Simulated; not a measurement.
# V_N (+1) in a 72-atom cell of AlN (P6_3mc)

One charge state (+1) of a vacancy in AlN (P6_3mc), run in a cell of 72 host atoms with 1 N taken out.

Main program and level: unnamed code; plane-wave PAW DFT, r2SCAN; relaxation and single points of a defect supercell at fixed charge in a uniform background.

**1. The structure**

The cell holds 71 atoms: 36 Al and 35 N. Cell: a = 9.320 Å, b = 9.320 Å, c = 9.956 Å, α = 90.0°, β = 90.0°, γ = 120.0°. It derives from AlN (space group P6_3mc). Nearest the centre at fractional (0.556, 0.444, 0.440): Al26 at 1.89 Å, Al57 at 1.89 Å, Al34 at 1.89 Å, Al33 at 1.90 Å, N32 at 3.07 Å, N63 at 3.07 Å, N39 at 3.07 Å, N28 at 3.07 Å. The cell carries charge +1.

Coordinates:

```xyz
71
Lattice="9.3196 0.0000 0.0000 -4.6598 8.0710 0.0000 0.0000 0.0000 9.9565" Properties=species:S:1:pos:R:3 pbc="T T T"
Al    1.5533    0.8968    2.4852
Al    0.0000    1.7936    4.9743
N     1.5533    0.8968    4.3848
N     0.0000    1.7936    1.8957
Al    1.5533    0.8968    7.4634
Al    0.0000    1.7936    9.9525
N     1.5533    0.8968    9.3631
N     0.0000    1.7936    6.8739
Al    0.0000    3.5871    2.4852
Al   -1.5533    4.4839    4.9743
N     0.0000    3.5871    4.3848
N    -1.5533    4.4839    1.8957
Al    0.0000    3.5871    7.4634
Al   -1.5533    4.4839    9.9525
N     0.0000    3.5871    9.3631
N    -1.5533    4.4839    6.8739
Al   -1.5533    6.2774    2.4852
Al   -3.1065    7.1742    4.9743
N    -1.5533    6.2774    4.3848
N    -3.1065    7.1742    1.8957
Al   -1.5533    6.2774    7.4634
Al   -3.1065    7.1742    9.9525
N    -1.5533    6.2774    9.3631
N    -3.1065    7.1742    6.8739
Al    4.6598    0.8968    2.4852
Al    3.1065    1.7936    4.9743
N     4.6598    0.8968    4.3848
N     3.1065    1.7936    1.8957
Al    4.6598    0.8968    7.4634
Al    3.1065    1.7936    9.9525
N     4.6598    0.8968    9.3631
N     3.1065    1.7936    6.8739
Al    3.1065    3.5871    2.4852
Al    1.5533    4.4839    4.9743
N     1.5533    4.4839    1.8957
Al    3.1065    3.5871    7.4634
Al    1.5533    4.4839    9.9525
N     3.1065    3.5871    9.3631
N     1.5533    4.4839    6.8739
Al    1.5533    6.2774    2.4852
Al    0.0000    7.1742    4.9743
N     1.5533    6.2774    4.3848
N     0.0000    7.1742    1.8957
Al    1.5533    6.2774    7.4634
Al    0.0000    7.1742    9.9525
N     1.5533    6.2774    9.3631
N     0.0000    7.1742    6.8739
Al    7.7663    0.8968    2.4852
Al    6.2130    1.7936    4.9743
N     7.7663    0.8968    4.3848
N     6.2130    1.7936    1.8957
Al    7.7663    0.8968    7.4634
Al    6.2130    1.7936    9.9525
N     7.7663    0.8968    9.3631
N     6.2130    1.7936    6.8739
Al    6.2130    3.5871    2.4852
Al    4.6598    4.4839    4.9743
N     6.2130    3.5871    4.3848
N     4.6598    4.4839    1.8957
Al    6.2130    3.5871    7.4634
Al    4.6598    4.4839    9.9525
N     6.2130    3.5871    9.3631
N     4.6598    4.4839    6.8739
Al    4.6598    6.2774    2.4852
Al    3.1065    7.1742    4.9743
N     4.6598    6.2774    4.3848
N     3.1065    7.1742    1.8957
Al    4.6598    6.2774    7.4634
Al    3.1065    7.1742    9.9525
N     4.6598    6.2774    9.3631
N     3.1065    7.1742    6.8739
```

Known beforehand: the electronic dielectric constant, (4.49, 4.49, 4.72), and the static one, (8.15, 8.15, 9.65), computed on the host (DFPT, PBEsol, on the r2SCAN cell), and a cell off the functional's own equilibrium shifts the ionic part.

The cell's shortest repeat is 9.3 Å.

**2. Relaxation, r2SCAN**

Each atom starts 0.05 Å or so off its site in a random direction: a symmetric start keeps its symmetry, and would miss off-centre moves and Jahn–Teller distortions. Forces are taken at one point at (¼, ¼, ¼). The cell holds 1 electron fewer than the neutral one, with a uniform background that keeps it neutral on the whole.

Input file qp1.relax/input.yaml:

```yaml
crystal:
  lattice:
    - [9.31956554, 9.0e-08, 0.0]
    - [-4.65978284, 8.07098046, 0.0]
    - [0.0, 0.0, 9.95647772]
  atoms:
    - { symbol: Al, position: [0.22222222, 0.11111111, 0.24960167] }
    - { symbol: Al, position: [0.11111111, 0.22222222, 0.49960167] }
    - { symbol: "N", position: [0.22222222, 0.11111111, 0.44039833] }
    - { symbol: "N", position: [0.11111111, 0.22222222, 0.19039833] }
    - { symbol: Al, position: [0.22222222, 0.11111111, 0.74960167] }
    - { symbol: Al, position: [0.11111111, 0.22222222, 0.99960167] }
    - { symbol: "N", position: [0.22222222, 0.11111111, 0.94039833] }
    - { symbol: "N", position: [0.11111111, 0.22222222, 0.69039833] }
    - { symbol: Al, position: [0.22222222, 0.44444444, 0.24960167] }
    - { symbol: Al, position: [0.11111111, 0.55555556, 0.49960167] }
    - { symbol: "N", position: [0.22222222, 0.44444444, 0.44039833] }
    - { symbol: "N", position: [0.11111111, 0.55555556, 0.19039833] }
    - { symbol: Al, position: [0.22222222, 0.44444444, 0.74960167] }
    - { symbol: Al, position: [0.11111111, 0.55555556, 0.99960167] }
    - { symbol: "N", position: [0.22222222, 0.44444444, 0.94039833] }
    - { symbol: "N", position: [0.11111111, 0.55555556, 0.69039833] }
    - { symbol: Al, position: [0.22222222, 0.77777778, 0.24960167] }
    - { symbol: Al, position: [0.11111111, 0.88888889, 0.49960167] }
    - { symbol: "N", position: [0.22222222, 0.77777778, 0.44039833] }
    - { symbol: "N", position: [0.11111111, 0.88888889, 0.19039833] }
    - { symbol: Al, position: [0.22222222, 0.77777778, 0.74960167] }
    - { symbol: Al, position: [0.11111111, 0.88888889, 0.99960167] }
    - { symbol: "N", position: [0.22222222, 0.77777778, 0.94039833] }
    - { symbol: "N", position: [0.11111111, 0.88888889, 0.69039833] }
    - { symbol: Al, position: [0.55555556, 0.11111111, 0.24960167] }
    - { symbol: Al, position: [0.44444444, 0.22222222, 0.49960167] }
    - { symbol: "N", position: [0.55555556, 0.11111111, 0.44039833] }
    - { symbol: "N", position: [0.44444444, 0.22222222, 0.19039833] }
    - { symbol: Al, position: [0.55555556, 0.11111111, 0.74960167] }
    - { symbol: Al, position: [0.44444444, 0.22222222, 0.99960167] }
    - { symbol: "N", position: [0.55555556, 0.11111111, 0.94039833] }
    - { symbol: "N", position: [0.44444444, 0.22222222, 0.69039833] }
    - { symbol: Al, position: [0.55555556, 0.44444444, 0.24960167] }
    - { symbol: Al, position: [0.44444444, 0.55555556, 0.49960167] }
    - { symbol: "N", position: [0.44444444, 0.55555556, 0.19039833] }
    - { symbol: Al, position: [0.55555556, 0.44444444, 0.74960167] }
    - { symbol: Al, position: [0.44444444, 0.55555556, 0.99960167] }
    - { symbol: "N", position: [0.55555556, 0.44444444, 0.94039833] }
    - { symbol: "N", position: [0.44444444, 0.55555556, 0.69039833] }
    - { symbol: Al, position: [0.55555556, 0.77777778, 0.24960167] }
    - { symbol: Al, position: [0.44444444, 0.88888889, 0.49960167] }
    - { symbol: "N", position: [0.55555556, 0.77777778, 0.44039833] }
    - { symbol: "N", position: [0.44444444, 0.88888889, 0.19039833] }
    - { symbol: Al, position: [0.55555556, 0.77777778, 0.74960167] }
    - { symbol: Al, position: [0.44444444, 0.88888889, 0.99960167] }
    - { symbol: "N", position: [0.55555556, 0.77777778, 0.94039833] }
    - { symbol: "N", position: [0.44444444, 0.88888889, 0.69039833] }
    - { symbol: Al, position: [0.88888889, 0.11111111, 0.24960167] }
    - { symbol: Al, position: [0.77777778, 0.22222222, 0.49960167] }
    - { symbol: "N", position: [0.88888889, 0.11111111, 0.44039833] }
    - { symbol: "N", position: [0.77777778, 0.22222222, 0.19039833] }
    - { symbol: Al, position: [0.88888889, 0.11111111, 0.74960167] }
    - { symbol: Al, position: [0.77777778, 0.22222222, 0.99960167] }
    - { symbol: "N", position: [0.88888889, 0.11111111, 0.94039833] }
    - { symbol: "N", position: [0.77777778, 0.22222222, 0.69039833] }
    - { symbol: Al, position: [0.88888889, 0.44444444, 0.24960167] }
    - { symbol: Al, position: [0.77777778, 0.55555556, 0.49960167] }
    - { symbol: "N", position: [0.88888889, 0.44444444, 0.44039833] }
    - { symbol: "N", position: [0.77777778, 0.55555556, 0.19039833] }
    - { symbol: Al, position: [0.88888889, 0.44444444, 0.74960167] }
    - { symbol: Al, position: [0.77777778, 0.55555556, 0.99960167] }
    - { symbol: "N", position: [0.88888889, 0.44444444, 0.94039833] }
    - { symbol: "N", position: [0.77777778, 0.55555556, 0.69039833] }
    - { symbol: Al, position: [0.88888889, 0.77777778, 0.24960167] }
    - { symbol: Al, position: [0.77777778, 0.88888889, 0.49960167] }
    - { symbol: "N", position: [0.88888889, 0.77777778, 0.44039833] }
    - { symbol: "N", position: [0.77777778, 0.88888889, 0.19039833] }
    - { symbol: Al, position: [0.88888889, 0.77777778, 0.74960167] }
    - { symbol: Al, position: [0.77777778, 0.88888889, 0.99960167] }
    - { symbol: "N", position: [0.88888889, 0.77777778, 0.94039833] }
    - { symbol: "N", position: [0.77777778, 0.88888889, 0.69039833] }
  host:
    repeats: [3, 3, 2]
    atoms:
      - { symbol: Al, position: [0.66666667, 0.33333333, 0.49920333] }
      - { symbol: Al, position: [0.33333333, 0.66666667, 0.99920333] }
      - { symbol: "N", position: [0.66666667, 0.33333333, 0.88079667] }
      - { symbol: "N", position: [0.33333333, 0.66666667, 0.38079667] }
total_charge: 1
basis:
  ecutwfc: 500
  xc_grid: 2
hamiltonian:
  xc: r2scan
  pseudopotentials: { kind: paw, paw: { folder: soft_1 } }
kpoints:
  mp_grid: { grid: [1, 1, 1], shift: [0.25, 0.25, 0.25] }
scf:
  occupations: { method: fixed }
  max_iter: 60
output:
  forces: true
  charged_corrections:
    epsilon: [4.49, 4.49, 4.72]
    static_epsilon: [8.15, 8.15, 9.65]
    defect_position: [0.555556, 0.444444, 0.440398]
relax:
  f_tol: 0.02
  max_steps: 80
  random_displacement: { amplitude: 0.05, seed: 6718 }
checkpoint:
  write: "../qp1.relax.run"
  compress: false
  write_wavefunctions: true
  write_every: 100000
```

The run is started by

```
$ dft run input.yaml --threads 4 --pin off --max-ram 7536MiB --backend cpu --events-out ev --progress --plain --runs-dir out
```

Numbers of over 12 decimals in the logs are rounded to 6 here.

Log:

```text
[... repeated set-up lines and file paths are left out, and long positions are rounded to six places ...]
Engine: dft, x86_64-unknown-linux-gnu
Pseudopotentials: kind: paw
Pseudopotential: Al, paw, valence charge 3, recommended cutoff 500 eV (meta_gga), soft_1/Al.paw
Pseudopotential: N, paw, valence charge 5, recommended cutoff 500 eV (meta_gga), soft_1/N.paw
Functional definition: r2SCAN
  parameter k0 = 0.174
  parameter k1 = 0.065
  parameter a1 = 4.9479
  exchange = r2scan_x(k0 = k0, k1 = k1, a1 = a1)
  correlation = r2scan_c
Crystal: 71 atoms, lattice volume = 748.907 Å³
Basis set: ecut = 500 eV, 18913 PW (Γ), exchange–correlation on 144×144×150 points (8 copies of the dense FFT grid, shifted against one another)
Bands: 212, of which v1, the nominal top of the filled ones, is band 141 counted from 1 (140 counted from 0)
Symmetry: 1 space group operations
k-points: 1
Non-local potential: Al, projectors of the file, l = 0: 2, l = 1: 2, l = 2: 1
Non-local potential: N, projectors of the file, l = 0: 2, l = 1: 2, l = 2: 1
PAW form: soft (Blöchl's): semilocal exchange-correlation on the pseudo side does not see the compensation charge
PAW frozen core: Al, regenerated for the run's functional (the file was generated under x = pbe(κ = 0.804, μ = 0.219515), c = pbe(β = 0.066725))
PAW frozen core: N, regenerated for the run's functional (the file was generated under x = pbe(κ = 0.804, μ = 0.219515), c = pbe(β = 0.066725))
PAW one-centre angular grid: Al, 302 points (default); XC on 160 Gauss nodes
PAW one-centre angular grid: N, 302 points (default); XC on 160 Gauss nodes
Initial density: superposition of atomic densities (chi_scale 0.1, normalization cell, long waves kept (reshape's long-wave potential 0.22 eV rms))
Initial wavefunctions: pseudopotential atomic-orbital guess
Functional: x = r2scan, c = r2scan; τ floored in thin density (d = 2e-4 eV/Å³)
SCF iter   1: F=—  HF=-33082.680958 eV  |F-HF|=—  |Δ(HF+E_count)|=         —  Δρ=1.37e-1  dr2=1.75e2  dr2_τ=1.96e1  ethr=3.10e-3  ⟨swp⟩=5.0  Hψ=728  notcnv=0  defer=68
preconditioner: auto → Resta (q_TF=auto, 2.318 Å⁻¹)  ε∞=3.3  [insulator: Δε(μ)=4.128 eV  Ē_g=15.139 eV  n_scr=144 (ndim 8)  ℏωp=22.8 eV  f_vac=0.000  ε∞_Penn≈3.3]
SCF iter   2: F=—  HF=-33039.232300 eV  |F-HF|=—  |Δ(HF+E_count)|=    4.34e1  Δρ=4.68e-2  dr2=1.08e1  dr2_τ=4.04e0  ethr=3.10e-3  ⟨swp⟩=4.0  Hψ=467  notcnv=0  defer=68
SCF iter   3: F=—  HF=-33043.042887 eV  |F-HF|=—  |Δ(HF+E_count)|=    3.81e0  Δρ=2.44e-2  dr2=2.89e0  dr2_τ=1.52e-1  ethr=3.10e-3  ⟨swp⟩=3.0  Hψ=329  notcnv=0  defer=68
SCF iter   4: F=—  HF=-33043.360199 eV  |F-HF|=—  |Δ(HF+E_count)|=   3.17e-1  Δρ=2.65e-3  dr2=4.60e-2  dr2_τ=5.50e-3  ethr=1.03e-3  ⟨swp⟩=3.0  Hψ=291  notcnv=0  defer=68
SCF iter   5: F=—  HF=-33043.356057 eV  |F-HF|=—  |Δ(HF+E_count)|=   4.14e-3  Δρ=1.04e-3  dr2=7.67e-3  dr2_τ=1.32e-3  ethr=1.63e-5  ⟨swp⟩=3.0  Hψ=290  notcnv=0  defer=69
SCF iter   6: F=—  HF=-33043.354543 eV  |F-HF|=—  |Δ(HF+E_count)|=   1.51e-3  Δρ=2.48e-4  dr2=5.72e-4  dr2_τ=2.70e-5  ethr=2.72e-6  ⟨swp⟩=2.0  Hψ=287  notcnv=0  defer=69
SCF iter   7: F=—  HF=-33043.354569 eV  |F-HF|=—  |Δ(HF+E_count)|=   2.54e-5  Δρ=5.74e-5  dr2=2.27e-5  dr2_τ=2.24e-6  ethr=2.03e-7  ⟨swp⟩=2.0  Hψ=288  notcnv=0  defer=69
SCF iter   8: F=-33043.354567 eV  HF=-33043.354569 eV  |F-HF|=2.91e-6  |Δ(HF+E_count)|=   8.81e-7  Δρ=2.58e-5  dr2=5.04e-6  dr2_τ=6.54e-7  ethr=3.55e-9  ⟨swp⟩=3.0  Hψ=498  notcnv=0
SCF 1 converged in 8 iterations: F = -33043.354567 eV  dr2 = 5.04e-6
  greatest PAW one-centre occupation: 0.802 electrons in one spin orbital (limit 2), on the N atom at site 27 (counted from 0), in its partial waves of l = 0
relax step   1: F+E_penalty+E_count = -33043.35456655 eV  Δ(F+E_penalty+E_count) = +0.000e0 eV  max|allowed force component| = 1.926e0 eV/Å  Δτ_max = 0.0000 Å  (8 SCF iters, dr2 threshold 1.00e-5 eV, accepted)
[... the SCF cycles and remarks between the steps are left out from here to the last step ...]
relax step   2: F+E_penalty+E_count = -33045.01812794 eV  Δ(F+E_penalty+E_count) = -1.664e0 eV  max|allowed force component| = 1.132e0 eV/Å  Δτ_max = 0.1032 Å  (6 SCF iters, dr2 threshold 1.00e-4 eV, accepted)
relax step   3: F+E_penalty+E_count = -33045.65663625 eV  Δ(F+E_penalty+E_count) = -6.385e-1 eV  max|allowed force component| = 7.128e-2 eV/Å  Δτ_max = 0.0457 Å  (5 SCF iters, dr2 threshold 8.01e-5 eV, accepted)
relax step   4: F+E_penalty+E_count = -33045.65978207 eV  Δ(F+E_penalty+E_count) = -3.146e-3 eV  max|allowed force component| = 4.878e-2 eV/Å  Δτ_max = 0.0132 Å  (6 SCF iters, accepted)
SCF iter   1: F=—  HF=-33045.660685 eV  |F-HF|=—  |Δ(HF+E_count)|=         —  Δρ=1.74e-4  dr2=3.37e-4  dr2_τ=6.05e-4  ethr=1.60e-6  ⟨swp⟩=5.0  Hψ=411  notcnv=0  defer=69
SCF iter   2: F=—  HF=-33045.660631 eV  |F-HF|=—  |Δ(HF+E_count)|=   5.35e-5  Δρ=9.78e-5  dr2=9.41e-5  dr2_τ=1.75e-6  ethr=1.20e-7  ⟨swp⟩=3.0  Hψ=326  notcnv=0  defer=66
SCF iter   3: F=—  HF=-33045.660095 eV  |F-HF|=—  |Δ(HF+E_count)|=   5.36e-4  Δρ=3.43e-5  dr2=8.03e-6  dr2_τ=1.56e-6  ethr=3.34e-8  ⟨swp⟩=2.0  Hψ=252  notcnv=0  defer=66
SCF iter   4: F=—  HF=-33045.660094 eV  |F-HF|=—  |Δ(HF+E_count)|=   8.16e-7  Δρ=9.72e-6  dr2=6.02e-7  dr2_τ=5.52e-8  ethr=2.85e-9  ⟨swp⟩=2.0  Hψ=285  notcnv=0  defer=66
SCF iter   5: F=-33045.660095 eV  HF=-33045.660095 eV  |F-HF|=1.52e-9  |Δ(HF+E_count)|=   1.85e-7  Δρ=2.13e-6  dr2=3.65e-8  dr2_τ=4.35e-9  ethr=3.55e-11  ⟨swp⟩=4.0  Hψ=574  notcnv=0
SCF 5 converged in 5 iterations: F = -33045.660095 eV  dr2 = 3.65e-8
relax step   5: F+E_penalty+E_count = -33045.66009463 eV  Δ(F+E_penalty+E_count) = -3.126e-4 eV  max|allowed force component| = 1.240e-2 eV/Å  Δτ_max = 0.0063 Å  (5 SCF iters, accepted)
NSCF: frozen V_eff on 1 k-points
the band table was solved once a step of the walk had ended and its energy, with any forces and stress, was formed, with the checks that follow a solve (1185 applications of the Hamiltonian). They found nothing against the state; [...]
iter 1 solved again at ethr=1.28e-11 eV; its pass at ethr=3.10e-3 eV (dr2=3.62e-8 eV) is discarded
SCF iter   1: F=—  HF=-33045.660095 eV  |F-HF|=—  |Δ(HF+E_count)|=         —  Δρ=2.13e-6  dr2=3.65e-8  dr2_τ=4.35e-9  ethr=1.28e-11  ⟨swp⟩=1.0  Hψ=589  notcnv=0
SCF iter   2: F=-33045.660095 eV  HF=-33045.660095 eV  |F-HF|=5.31e-9  |Δ(HF+E_count)|=   5.64e-9  Δρ=1.15e-6  dr2=1.07e-8  dr2_τ=5.16e-10  ethr=1.28e-11  ⟨swp⟩=3.0  Hψ=469  notcnv=0
SCF 6 converged in 2 iterations: F = -33045.660095 eV  dr2 = 1.07e-8
NSCF: frozen V_eff on 1 k-points
the band table was solved once a step of the walk had ended and its energy, with any forces and stress, was formed, with the checks that follow a solve (769 applications of the Hamiltonian). They found nothing against the state; [...]
SCF converged after 2 iterations
Free energy (F): -33045.660095 eV
Harris-Foulkes:  -33045.660095 eV  (|F-HF|=5.31e-9)
Internal energy: -33045.660095 eV  (E = F + TS)
E sigma→0 (E₀):  -33045.660095 eV
Fermi energy:    7.278004 eV
--- Per-component energies (eV) ---
  E_band       = 381.176545
  E_kinetic    = 5526.955790
  E_local      = -7636.056878  (includes V_loc(G=0)·N_el)
  E_nonlocal   = 1533.102749
  E_hartree    = 2870.852172
  E_xc         = -3394.824117
  E_vxc        = -4142.717606  (∫ρ·V_xc dr)
  E_paw        = -21647.441057  (= ΣΔE_a)
  E_vpaw       = -862.515894  (= ΣTr[D̂ρ^β])
  E_aug_tail   = 0.000444  (compensation charges beyond the density's cutoff)
  E_vtau       = 220.703362  (kinetic-family band-sum trace: ∫τ·v_τ [+ j·A + Jᵃ·Aᵃ] dr)
  E_ewald      = -10295.050539
  E_core_change = -3.198660  (= ΣΔE_core)
  E_smearing   = -0.000000  (= −TS)
  E_closure    = 0.000000  (closes the sum)
  E_deformation_potential = 17.095133  (in the stress; not in F)
  Σ components = -33045.660095   (vs F -33045.660095, Δ=0.00e0)
--- Forces (eV/Å), atoms counted from 1 ---
  atom   1  Al    -0.00266296     0.00211841     0.00954961
  atom   2  Al     0.00487905    -0.00042989    -0.00720565
  [... 23 atoms left out ...]
  atom  26  Al     0.00162841     0.00854968     0.00125176
  [... 1 atom left out ...]
  atom  28  N      0.00354150    -0.00216880    -0.01077873
  [... 3 atoms left out ...]
  atom  32  N      0.00365057    -0.00515860     0.01072276
  atom  33  Al    -0.00508972    -0.00211168     0.00043491
  atom  34  Al     0.00632779    -0.00650215     0.00270504
  atom  35  N      0.00274889     0.00316843    -0.00958514
  [... 3 atoms left out ...]
  atom  39  N     -0.00045336     0.00257344     0.00817336
  [... 17 atoms left out ...]
  atom  57  Al    -0.00757386    -0.00355610    -0.00476835
  [... 1 atom left out ...]
  atom  59  N      0.00993199     0.00455341    -0.00839872
  [... 3 atoms left out ...]
  atom  63  N      0.00770688     0.00154971     0.00961767
  [... 8 atoms left out ...]
  max |Σ_I F_I| component: 1.54e-2 eV/Å
--- Charged-cell corrections in eV (Makov–Payne, q = +1.000 e, ε = [8.150, 8.150, 9.650]) ---
  F (periodic)     = -33045.660095  (uncorrected; the corrections below are reported, never added to it)
  E_corr1          = +0.262777  (monopole, q²α_M/2ε̄L, of the cell on which ε is isotropic)
  F Makov-Payne    = -33045.397317  (F + E_corr1; no measured alignment; for a localised charge, not one spread in a band: unchecked)
  no potential alignment in this run, which stands beside a crystal: run the host's input off dft write-host-input, and read the two finished runs by dft place-levels (neither reads a slab, a wire or a sheet, whose cell leaves a vacuum)
--- Band table (eV) ---
  k-point 0: bands = ["-8.8072", "-8.5009", "-8.4900", "-8.3596", [... 204 left out ...] "17.6191", "17.6423", "17.6644", "17.6885"]
--- Relaxed structure (5 steps of the walk, 5 accepted, 0 SCFs on fresh bases) ---
  F+E_penalty+E_count = -33045.66009463 eV   max|allowed force component| = 1.240e-2 eV/Å
  atoms:
    - { symbol: Al, position: [0.220866, 0.111358, 0.249700] }
    - { symbol: Al, position: [0.110250, 0.222280, 0.500741] }
    [... 23 atoms left out ...]
    - { symbol: Al, position: [0.441276, 0.217031, 0.501066] }
    [... 1 atom left out ...]
    - { symbol: N, position: [0.444435, 0.222952, 0.192486] }
    [... 3 atoms left out ...]
    - { symbol: N, position: [0.444963, 0.224065, 0.689497] }
    - { symbol: Al, position: [0.555352, 0.445240, 0.241501] }
    - { symbol: Al, position: [0.441494, 0.559187, 0.501297] }
    - { symbol: N, position: [0.444424, 0.556109, 0.192114] }
    [... 3 atoms left out ...]
    - { symbol: N, position: [0.444962, 0.555665, 0.689754] }
    [... 17 atoms left out ...]
    - { symbol: Al, position: [0.783636, 0.559368, 0.501132] }
    [... 1 atom left out ...]
    - { symbol: N, position: [0.777597, 0.556160, 0.192506] }
    [... 3 atoms left out ...]
    - { symbol: N, position: [0.776573, 0.555639, 0.689568] }
    [... 8 atoms left out ...]
```

Wall time 99 s (4 threads of Intel Xeon Platinum 8259CL at 2.50GHz (Skylake/Cascade Lake), shared host); peak memory 1.6 GiB; 5.4 min of CPU time.

The steps of the relaxation:

| step | energy less that of the first step (eV) | largest force component (eV/Å) |
| --- | --- | --- |
| 1 | 0.0000 | 1.9259 |
| 2 | -1.6636 | 1.1322 |
| 3 | -2.3021 | 0.0713 |
| 4 | -2.3052 | 0.0488 |
| 5 | -2.3055 | 0.0124 |

The atoms that moved most (Å, from the sites as typed, ahead of the random displacement, the mean shift of all atoms taken out):

| atom | dx | dy | dz | length |
| --- | --- | --- | --- | --- |
| Al33 | -0.001 | 0.000 | -0.084 | 0.084 |
| Al57 | 0.041 | 0.025 | 0.012 | 0.050 |
| Al26 | -0.001 | -0.048 | 0.011 | 0.049 |
| Al34 | -0.040 | 0.023 | 0.014 | 0.048 |
| N59 | 0.000 | -0.001 | 0.018 | 0.018 |
| N28 | 0.001 | 0.000 | 0.017 | 0.017 |
| N32 | 0.001 | 0.009 | -0.012 | 0.015 |
| N63 | -0.007 | -0.005 | -0.012 | 0.015 |

The largest force component ends at 0.0124 eV/Å, within the tolerance of 0.02 eV/Å. The energy fell by 2.31 eV, counted from the randomly displaced start.

Neighbours of the ideal centre at the end:

| atom | distance (Å) |
| --- | --- |
| Al26 | 1.932 |
| Al57 | 1.938 |
| Al34 | 1.944 |
| Al33 | 1.980 |
| N28 | 3.048 |
| N59 | 3.050 |
| N32 | 3.052 |
| N63 | 3.056 |
| N35 | 3.057 |
| N39 | 3.061 |
| N27 | 3.090 |
| Al36 | 3.093 |
| N58 | 3.093 |
| N3 | 3.098 |
| N66 | 3.104 |
| N11 | 3.104 |

(Continued in part 2 of 3.)

[Logs are printed without paths, hosts, clocks, repeated set-up lines and the standing remarks that a program may print on its own settings, such as how far it seeks lower states.]

[Hosts, paths, dates, database ids (printed as entryN), source tags and the programs' standing remarks are cut or masked in the printed files.]

[A defect's name tells the site on which it was built; relaxed atoms can leave that site.]

[For some hosts the program warned that the k-mesh of the response run may be too coarse for force constants and the static dielectric constant; such warnings are not shown here.]
